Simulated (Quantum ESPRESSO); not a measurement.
# The (100) face of CsCl-type BaZn (slab Ba2Zn3): surface electronic structure

How far below the vacuum do the levels of the (100) face of CsCl-type BaZn (slab Ba2Zn3) lie, and where along the normal do they sit? Spin–orbit coupling is left out of the bands unless a step names it.

Program: Quantum ESPRESSO 7.5. Level of theory: DFT, LDA, plane waves, ultrasoft GBRV pseudopotentials, scalar-relativistic. Results are calculated unless marked as measured.

Report form: the programs' logs are mostly left out.

**1. Starting point**

Symmetry: Pm-3m, No. 221, cubic system. Conventional cell: a = 4.079 Å, b = 4.079 Å, c = 4.079 Å, α = 90.00°, β = 90.00°, γ = 90.00°. Nearest to Ba lie 8 Zn at 3.53 Å. Nearest to Zn lie 8 Ba at 3.53 Å. Farther neighbours are not listed.

As a file:

```cif
data_structure
_symmetry_space_group_name_H-M 'Pm-3m'
_symmetry_Int_Tables_number 221
_cell_length_a 4.0785
_cell_length_b 4.0785
_cell_length_c 4.0785
_cell_angle_alpha 90.000
_cell_angle_beta 90.000
_cell_angle_gamma 90.000
_cell_volume 67.84
loop_
_atom_site_label
_atom_site_type_symbol
_atom_site_symmetry_multiplicity
_atom_site_Wyckoff_symbol
_atom_site_fract_x
_atom_site_fract_y
_atom_site_fract_z
_atom_site_occupancy
Ba1 Ba 1 a 0.00000 0.00000 0.00000 1
Zn1 Zn 1 b 0.50000 0.50000 0.50000 1
```

**2. The crystal that the slab is cut from: self-consistent run**

The crystal itself, as given and without relaxation, is the reference for what the surface changes.

The input, scf.in:

```
&control
  calculation = 'scf'
  prefix = 'pes'
  outdir = './tmp'
  pseudo_dir = './pp'
  tprnfor = .true.
  tstress = .true.
/
&system
  ibrav = 0
  nat = 2
  ntyp = 2
  ecutwfc = 40.0
  ecutrho = 200.0
  occupations = 'smearing'
  nbnd = 27
  smearing = 'fd'
  degauss = 0.00367
/
&electrons
  conv_thr = 1.2e-08
  mixing_beta = 0.5
  electron_maxstep = 120
/
ATOMIC_SPECIES
Ba 137.3270 ba_lda_v1.uspp.F.UPF
Zn 65.3800 zn_lda_v1.uspp.F.UPF
CELL_PARAMETERS angstrom
 4.078513340 0.000000000 0.000000000
 0.000000000 4.078513340 0.000000000
 0.000000000 0.000000000 4.078513340
ATOMIC_POSITIONS crystal
Ba 0.000000000 0.000000000 0.000000000
Zn 0.500000000 0.500000000 0.500000000
K_POINTS automatic
10 10 10 0 0 0
```

Launch:

```
> OMP_NUM_THREADS=1 mpirun -n 4 pw.x -nk 4 -in scf.in > scf.out
```

It took 6.7 s on 4 MPI ranks of Intel Xeon 6975P-C (Granite Rapids), shared host.

This step gave:

```
free energy  : -7232.8434 eV
Fermi energy : 8.109 eV
pressure     : -2.486 GPa
```

The run ends at a pressure of -2.49 GPa.

**3. The crystal that the slab is cut from: levels for the DOS**

The levels for the density of states are solved on the fixed potential, without another SCF cycle.

nscf.in, as its differences from scf.in of step 2:

```diff
@@ -1,3 +1,3 @@
 &control
-  calculation = 'scf'
+  calculation = 'nscf'
   prefix = 'pes'
@@ -5,4 +5,3 @@
   pseudo_dir = './pp'
-  tprnfor = .true.
-  tstress = .true.
+  verbosity = 'high'
 /
@@ -23,2 +22,3 @@
   electron_maxstep = 120
+  diago_full_acc = .true.
 /
@@ -35,2 +35,2 @@
 K_POINTS automatic
-10 10 10 0 0 0
+12 12 12 0 0 0
```

Launch:

```
> OMP_NUM_THREADS=1 mpirun -n 4 pw.x -nk 4 -in nscf.in > nscf.out
```

It took 7 s on 4 MPI ranks; 27 s of CPU time.

Numbers from this step:

| Property | Result |
| --- | --- |
| Fermi energy | 8.132 eV |

**4. Projected DOS and spectra**

projwfc.x splits the states by atom and shell, which the spectra need, since each shell has its own cross section.

The input, projwfc.in:

```
&projwfc
  prefix = 'pes'
  outdir = './tmp'
  filpdos = 'pes'
  ngauss = 0
  degauss = 0.00735
  DeltaE = 0.05
  Emin = -21.87
  Emax = 20.13
/
```

Launch:

```
> OMP_NUM_THREADS=1 mpirun -n 4 projwfc.x -nk 4 -in projwfc.in > projwfc.out
```

It took 1.5 s on 4 MPI ranks.

This step gave:

- zero of energy: Fermi level
- share of occupied states in no projected shell: 8.00e-4 of the occupied states in the window
- DOS at the Fermi level: 1.750 states/eV/cell

The DOS has structure finer than the step of the table below, so its rows give means over 2 eV, whole bins alone (the curve runs from -30.0 to 7.12 eV). Peaks (eV: height): total -28.3: 8.38, -13.7: 9.13, -7.0: 50.4; Zn 3d -7.0: 50.1; Ba 5d 0.7: 1.71, 1.8: 3.19, 2.5: 1.43, 3.5: 3.00; Zn 4p -0.4: 1.21, 0.7: 0.914, 1.8: 0.798, 2.4: 0.762; Zn 4s -3.6: 1.44, 5.1: 0.386.

DOS against E, zero at the Fermi level; means over each step; 7 of 9 lines; values in states/eV/cell:

```
E (eV)   total    Zn 3d    Ba 5d    Zn 4p    Zn 4s    Ba 6p    Ba 6s
   -28   1.000   1.3e-4   0.0121   0.0443   4.9e-4   0.0610   0.0272
   -26       0        0        0        0        0        0        0
   -24       0        0        0        0        0        0        0
   -22       0        0        0        0        0        0        0
   -20       0        0        0        0        0        0        0
   -18       0        0        0        0        0        0        0
   -16       0        0        0        0        0        0        0
   -14    2.96  0.00413   0.0306   0.0732  0.00909   0.0731   0.0140
   -12  0.0377   5.0e-5   8.9e-5   8.9e-5   2.9e-6  0.00184   2.8e-5
   -10       0        0        0        0        0        0        0
    -8    2.12     2.11  0.00666   4.5e-4   2.1e-4  0.00286  0.00119
    -6    2.90     2.87  0.00750  0.00115  0.00813  0.00635   0.0105
    -4   0.940  0.00353    0.198   0.0350    0.391    0.240   0.0717
    -2   0.177   2.8e-4   0.0561   0.0615   0.0253  0.00934   0.0244
     0    1.80  0.00580    0.874    0.637   0.0356    0.160   0.0746
     2    1.98  0.00393     1.25    0.494   0.0830   0.0710   0.0480
     4    1.88  0.00538     1.22    0.213    0.111    0.146   0.0496
     6    3.32  0.00142    0.779    0.434    0.151    0.107    0.129
```

Recipe: projected DOS times atomic cross section and asymmetry factor (unpolarised light, 54.7° from the beam), occupied states only, Fermi edge at 77 K, a Lorentzian width of 0.1 eV growing by 0.08 eV per eV of binding energy, and a resolution of 0.1 eV. Curves are cut 10 eV under the photon energy, above any shell that the free atom's threshold puts out of reach, or at the lower edge of the window: 11.2 eV at 21.2 eV, 30 eV at 60 eV, 30 eV at 150 eV, 30 eV at 1486.7 eV and 30 eV at 5414.7 eV. Matrix elements of the solid and inelastic losses aren't modelled, nor non-dipole terms, which matter above 3 keV.

Share of each shell in the spectrum's area (%), by photon energy:

| shell | 21.2 eV | 60 eV | 150 eV | 1486.7 eV | 5414.7 eV |
| --- | --- | --- | --- | --- | --- |
| Ba 5s | 0.0 | 1.0 | 1.1 | 9.2 | 21.9 |
| Ba 5p | 0.0 | 6.9 | 3.1 | 34.8 | 62.0 |
| Ba 5d | 43.1 | 1.0 | 0.2 | 2.9 | 1.9 |
| Zn 4s | 0.2 | 0.4 | 0.3 | 1.7 | 3.0 |
| Zn 3d | 54.4 | 90.6 | 95.2 | 50.5 | 9.8 |

At the Fermi level the DOS is 1.75 states/eV a cell, and on the broadened curves Ba 5d holds 45 % of the total there.

**5. Relaxation**

System of this step: Ba2Zn3. The cell holds 5 atoms: 3 Zn and 2 Ba. Its edges and angles: a = 4.079 Å, b = 4.079 Å, c = 21.157 Å, α = 90.0°, β = 90.0°, γ = 90.0°. It derives from BaZn. How the cell was made: not stoichiometric; both faces alike. Regions: L1, 1 atom (1 Zn); L2, 1 atom (1 Ba); L3, 1 atom (1 Zn); rest, 2 atoms (1 Ba and 1 Zn). Vacuum lies along c.

Levels and vacuum steps follow bond lengths, so the atoms are relaxed first. 1 atoms are held to stand for the bulk.

The input, relax.in:

```
&control
  calculation = 'relax'
  prefix = 'pes'
  outdir = './tmp'
  pseudo_dir = './pp'
  tprnfor = .true.
  nstep = 45
  forc_conv_thr = 0.00117
/
&system
  ibrav = 0
  nat = 5
  ntyp = 2
  ecutwfc = 40.0
  ecutrho = 200.0
  occupations = 'smearing'
  nbnd = 48
  smearing = 'fd'
  degauss = 0.00367
/
&electrons
  conv_thr = 3e-08
  mixing_beta = 0.3
  electron_maxstep = 120
  mixing_mode = 'local-TF'
/
&ions
/
ATOMIC_SPECIES
Zn 65.3800 zn_lda_v1.uspp.F.UPF
Ba 137.3270 ba_lda_v1.uspp.F.UPF
CELL_PARAMETERS angstrom
 4.078513340 0.000000000 0.000000000
 0.000000000 4.078513340 0.000000000
 0.000000000 0.000000000 21.157026680
ATOMIC_POSITIONS crystal
Zn 0.500000000 0.500000000 0.692773465
Ba 1.000000000 1.000000000 0.596386732
Zn 0.500000000 0.500000000 0.500000000 0 0 0
Ba 1.000000000 1.000000000 0.403613268
Zn 0.500000000 0.500000000 0.307226535
K_POINTS automatic
8 8 1 0 0 0
```

Launch:

```
> OMP_NUM_THREADS=1 mpirun -n 4 pw.x -nk 4 -in relax.in > relax.out
```

Run time: 9.5 min. Hardware: 4 MPI ranks.

Step by step:

| step | energy less that of the first step (eV) | largest force (eV/Å) |
| --- | --- | --- |
| 1 | 0.0000 | 0.3896 |
| 2 | -0.0065 | 0.3617 |
| 3 | -0.0136 | 0.3544 |
| 4 | -0.0236 | 0.3429 |
| 5 | -0.0377 | 0.3261 |
| 6 | -0.0571 | 0.2991 |
| 7 | -0.0821 | 0.2558 |
| 8 | -0.1096 | 0.1853 |
| 9 | -0.1294 | 0.2544 |
| 10 | -0.1332 | 0.2794 |
| 11 | -0.1389 | 0.2942 |
| 12 | -0.1500 | 0.2972 |
| 13 | -0.1677 | 0.2710 |
| 14 | -0.1897 | 0.1736 |
| 15 | -0.1970 | 0.0572 |
| 16 | -0.1986 | 0.0249 |
| 17 | -0.1993 | 0.0017 |

The atoms that moved most (Å):

```
atom     dx     dy      dz  length
 Zn1  0.000  0.000  -0.558   0.558
 Zn5  0.000  0.000   0.558   0.558
 Ba2  0.000  0.000  -0.116   0.116
 Ba4  0.000  0.000   0.116   0.116
```

The relaxed structure:

```cif
data_structure
_symmetry_space_group_name_H-M 'P 1'
_symmetry_Int_Tables_number 1
_cell_length_a 4.0785
_cell_length_b 4.0785
_cell_length_c 21.1570
_cell_angle_alpha 90.000
_cell_angle_beta 90.000
_cell_angle_gamma 90.000
_cell_volume 351.93
loop_
_atom_site_label
_atom_site_type_symbol
_atom_site_fract_x
_atom_site_fract_y
_atom_site_fract_z
_atom_site_occupancy
Zn1 Zn 0.50000 0.50000 0.66638 1
Ba2 Ba 0.00000 0.00000 0.59091 1
Zn3 Zn 0.50000 0.50000 0.50000 1
Ba4 Ba 0.00000 0.00000 0.40909 1
Zn5 Zn 0.50000 0.50000 0.33362 1
```

Numbers from this step:

```
free energy  : -20739.1018 eV
Fermi energy : 1.400 eV
```

Moves this large partly reflect the lattice, which isn't this functional's own: the parent crystal stands at -2.5 GPa.

**6. Self-consistent run**

The self-consistent run comes first.

The input, scf.in:

```
&control
  calculation = 'scf'
  prefix = 'pes'
  outdir = './tmp'
  pseudo_dir = './pp'
  tprnfor = .true.
/
&system
  ibrav = 0
  nat = 5
  ntyp = 2
  ecutwfc = 40.0
  ecutrho = 200.0
  occupations = 'smearing'
  nbnd = 51
  smearing = 'fd'
  degauss = 0.00367
/
&electrons
  conv_thr = 3e-08
  mixing_beta = 0.3
  electron_maxstep = 120
  mixing_mode = 'local-TF'
/
ATOMIC_SPECIES
Zn 65.3800 zn_lda_v1.uspp.F.UPF
Ba 137.3270 ba_lda_v1.uspp.F.UPF
CELL_PARAMETERS angstrom
 4.078513210 0.000000000 0.000000000
 0.000000000 4.078513210 0.000000000
 0.000000000 0.000000000 21.157026250
ATOMIC_POSITIONS crystal
Zn 0.500000000 0.500000000 0.666378080
Ba 1.000000000 1.000000000 0.590909530
Zn 0.500000000 0.500000000 0.500000000
Ba 1.000000000 1.000000000 0.409090470
Zn 0.500000000 0.500000000 0.333621920
K_POINTS automatic
10 10 1 0 0 0
```

Launch:

```
> OMP_NUM_THREADS=1 mpirun -n 4 pw.x -nk 4 -in scf.in > scf.out
```

Wall time 79 s (4 MPI ranks); 5.3 min of CPU time.

This step gave:

```yaml
free_energy: -20739.1202 eV
fermi_energy: 1.434 eV
```

**7. Planar potential and vacuum level**

pp.x writes the bare plus Hartree potential and average.x takes its planar mean, whose flat part in the vacuum is the vacuum level.

The input, pp.in:

```
&inputpp
  prefix = 'pes'
  outdir = './tmp'
  filplot = 'v.dat'
  plot_num = 11
/
```

The input, average.in:

```
1
v.dat
1.0
400
3
3.779
```

Launch:

```
> OMP_NUM_THREADS=1 pp.x -in pp.in > pp.out
> OMP_NUM_THREADS=1 average.x < average.in > average.out
```

Run time: 3.6 s. Hardware: 1 MPI rank.

Numbers from this step:

| Quantity | Value |
| --- | --- |
| work function, upper face | 4.075 eV |
| work function, lower face | 4.075 eV |

From the Fermi level. Planar mean, electrostatic potential against z:

```
z (Å)  planar mean, electrostatic potential (eV)
  0.0                                       4.08
  0.5                                       4.08
  1.0                                       4.07
  1.5                                       4.07
  2.0                                       4.07
  2.5                                       4.07
  3.0                                       4.07
  3.5                                       4.07
  4.0                                       4.06
  4.5                                       4.04
  5.0                                       3.95
  5.5                                       3.65
  6.0                                       2.69
  6.5                                     -0.620
  7.0                                      -4.45
  7.5                                      -4.37
  8.0                                      -4.57
  8.5                                      -5.89
  9.0                                      -5.19
  9.5                                      -2.36
 10.0                                      -1.93
 10.5                                      -4.13
 11.0                                      -2.81
 11.5                                      -1.61
 12.0                                      -4.47
 12.5                                      -5.90
 13.0                                      -5.17
 13.5                                      -4.05
 14.0                                      -4.80
 14.5                                      -2.17
 15.0                                       2.07
 15.5                                       3.46
 16.0                                       3.89
 16.5                                       4.02
 17.0                                       4.06
 17.5                                       4.07
 18.0                                       4.07
 18.5                                       4.07
 19.0                                       4.07
 19.5                                       4.07
 20.0                                       4.08
 20.5                                       4.07
 21.0                                       4.07
```

(Part 1 of 3 ends here.)

[Logs are printed without paths, hosts, clocks, repeated set-up lines and the standing remarks that a program may print on its own settings, such as how far it seeks lower states.]

[Hosts, paths, dates, database ids (printed as entryN), source tags and the programs' standing remarks are cut or masked in the printed files.]

[Maps of the electrostatic potential energy from the unnamed code leave out the sawtooth potential of an applied field or a dipole correction, so their vacuum need not be flat; work functions include it.]
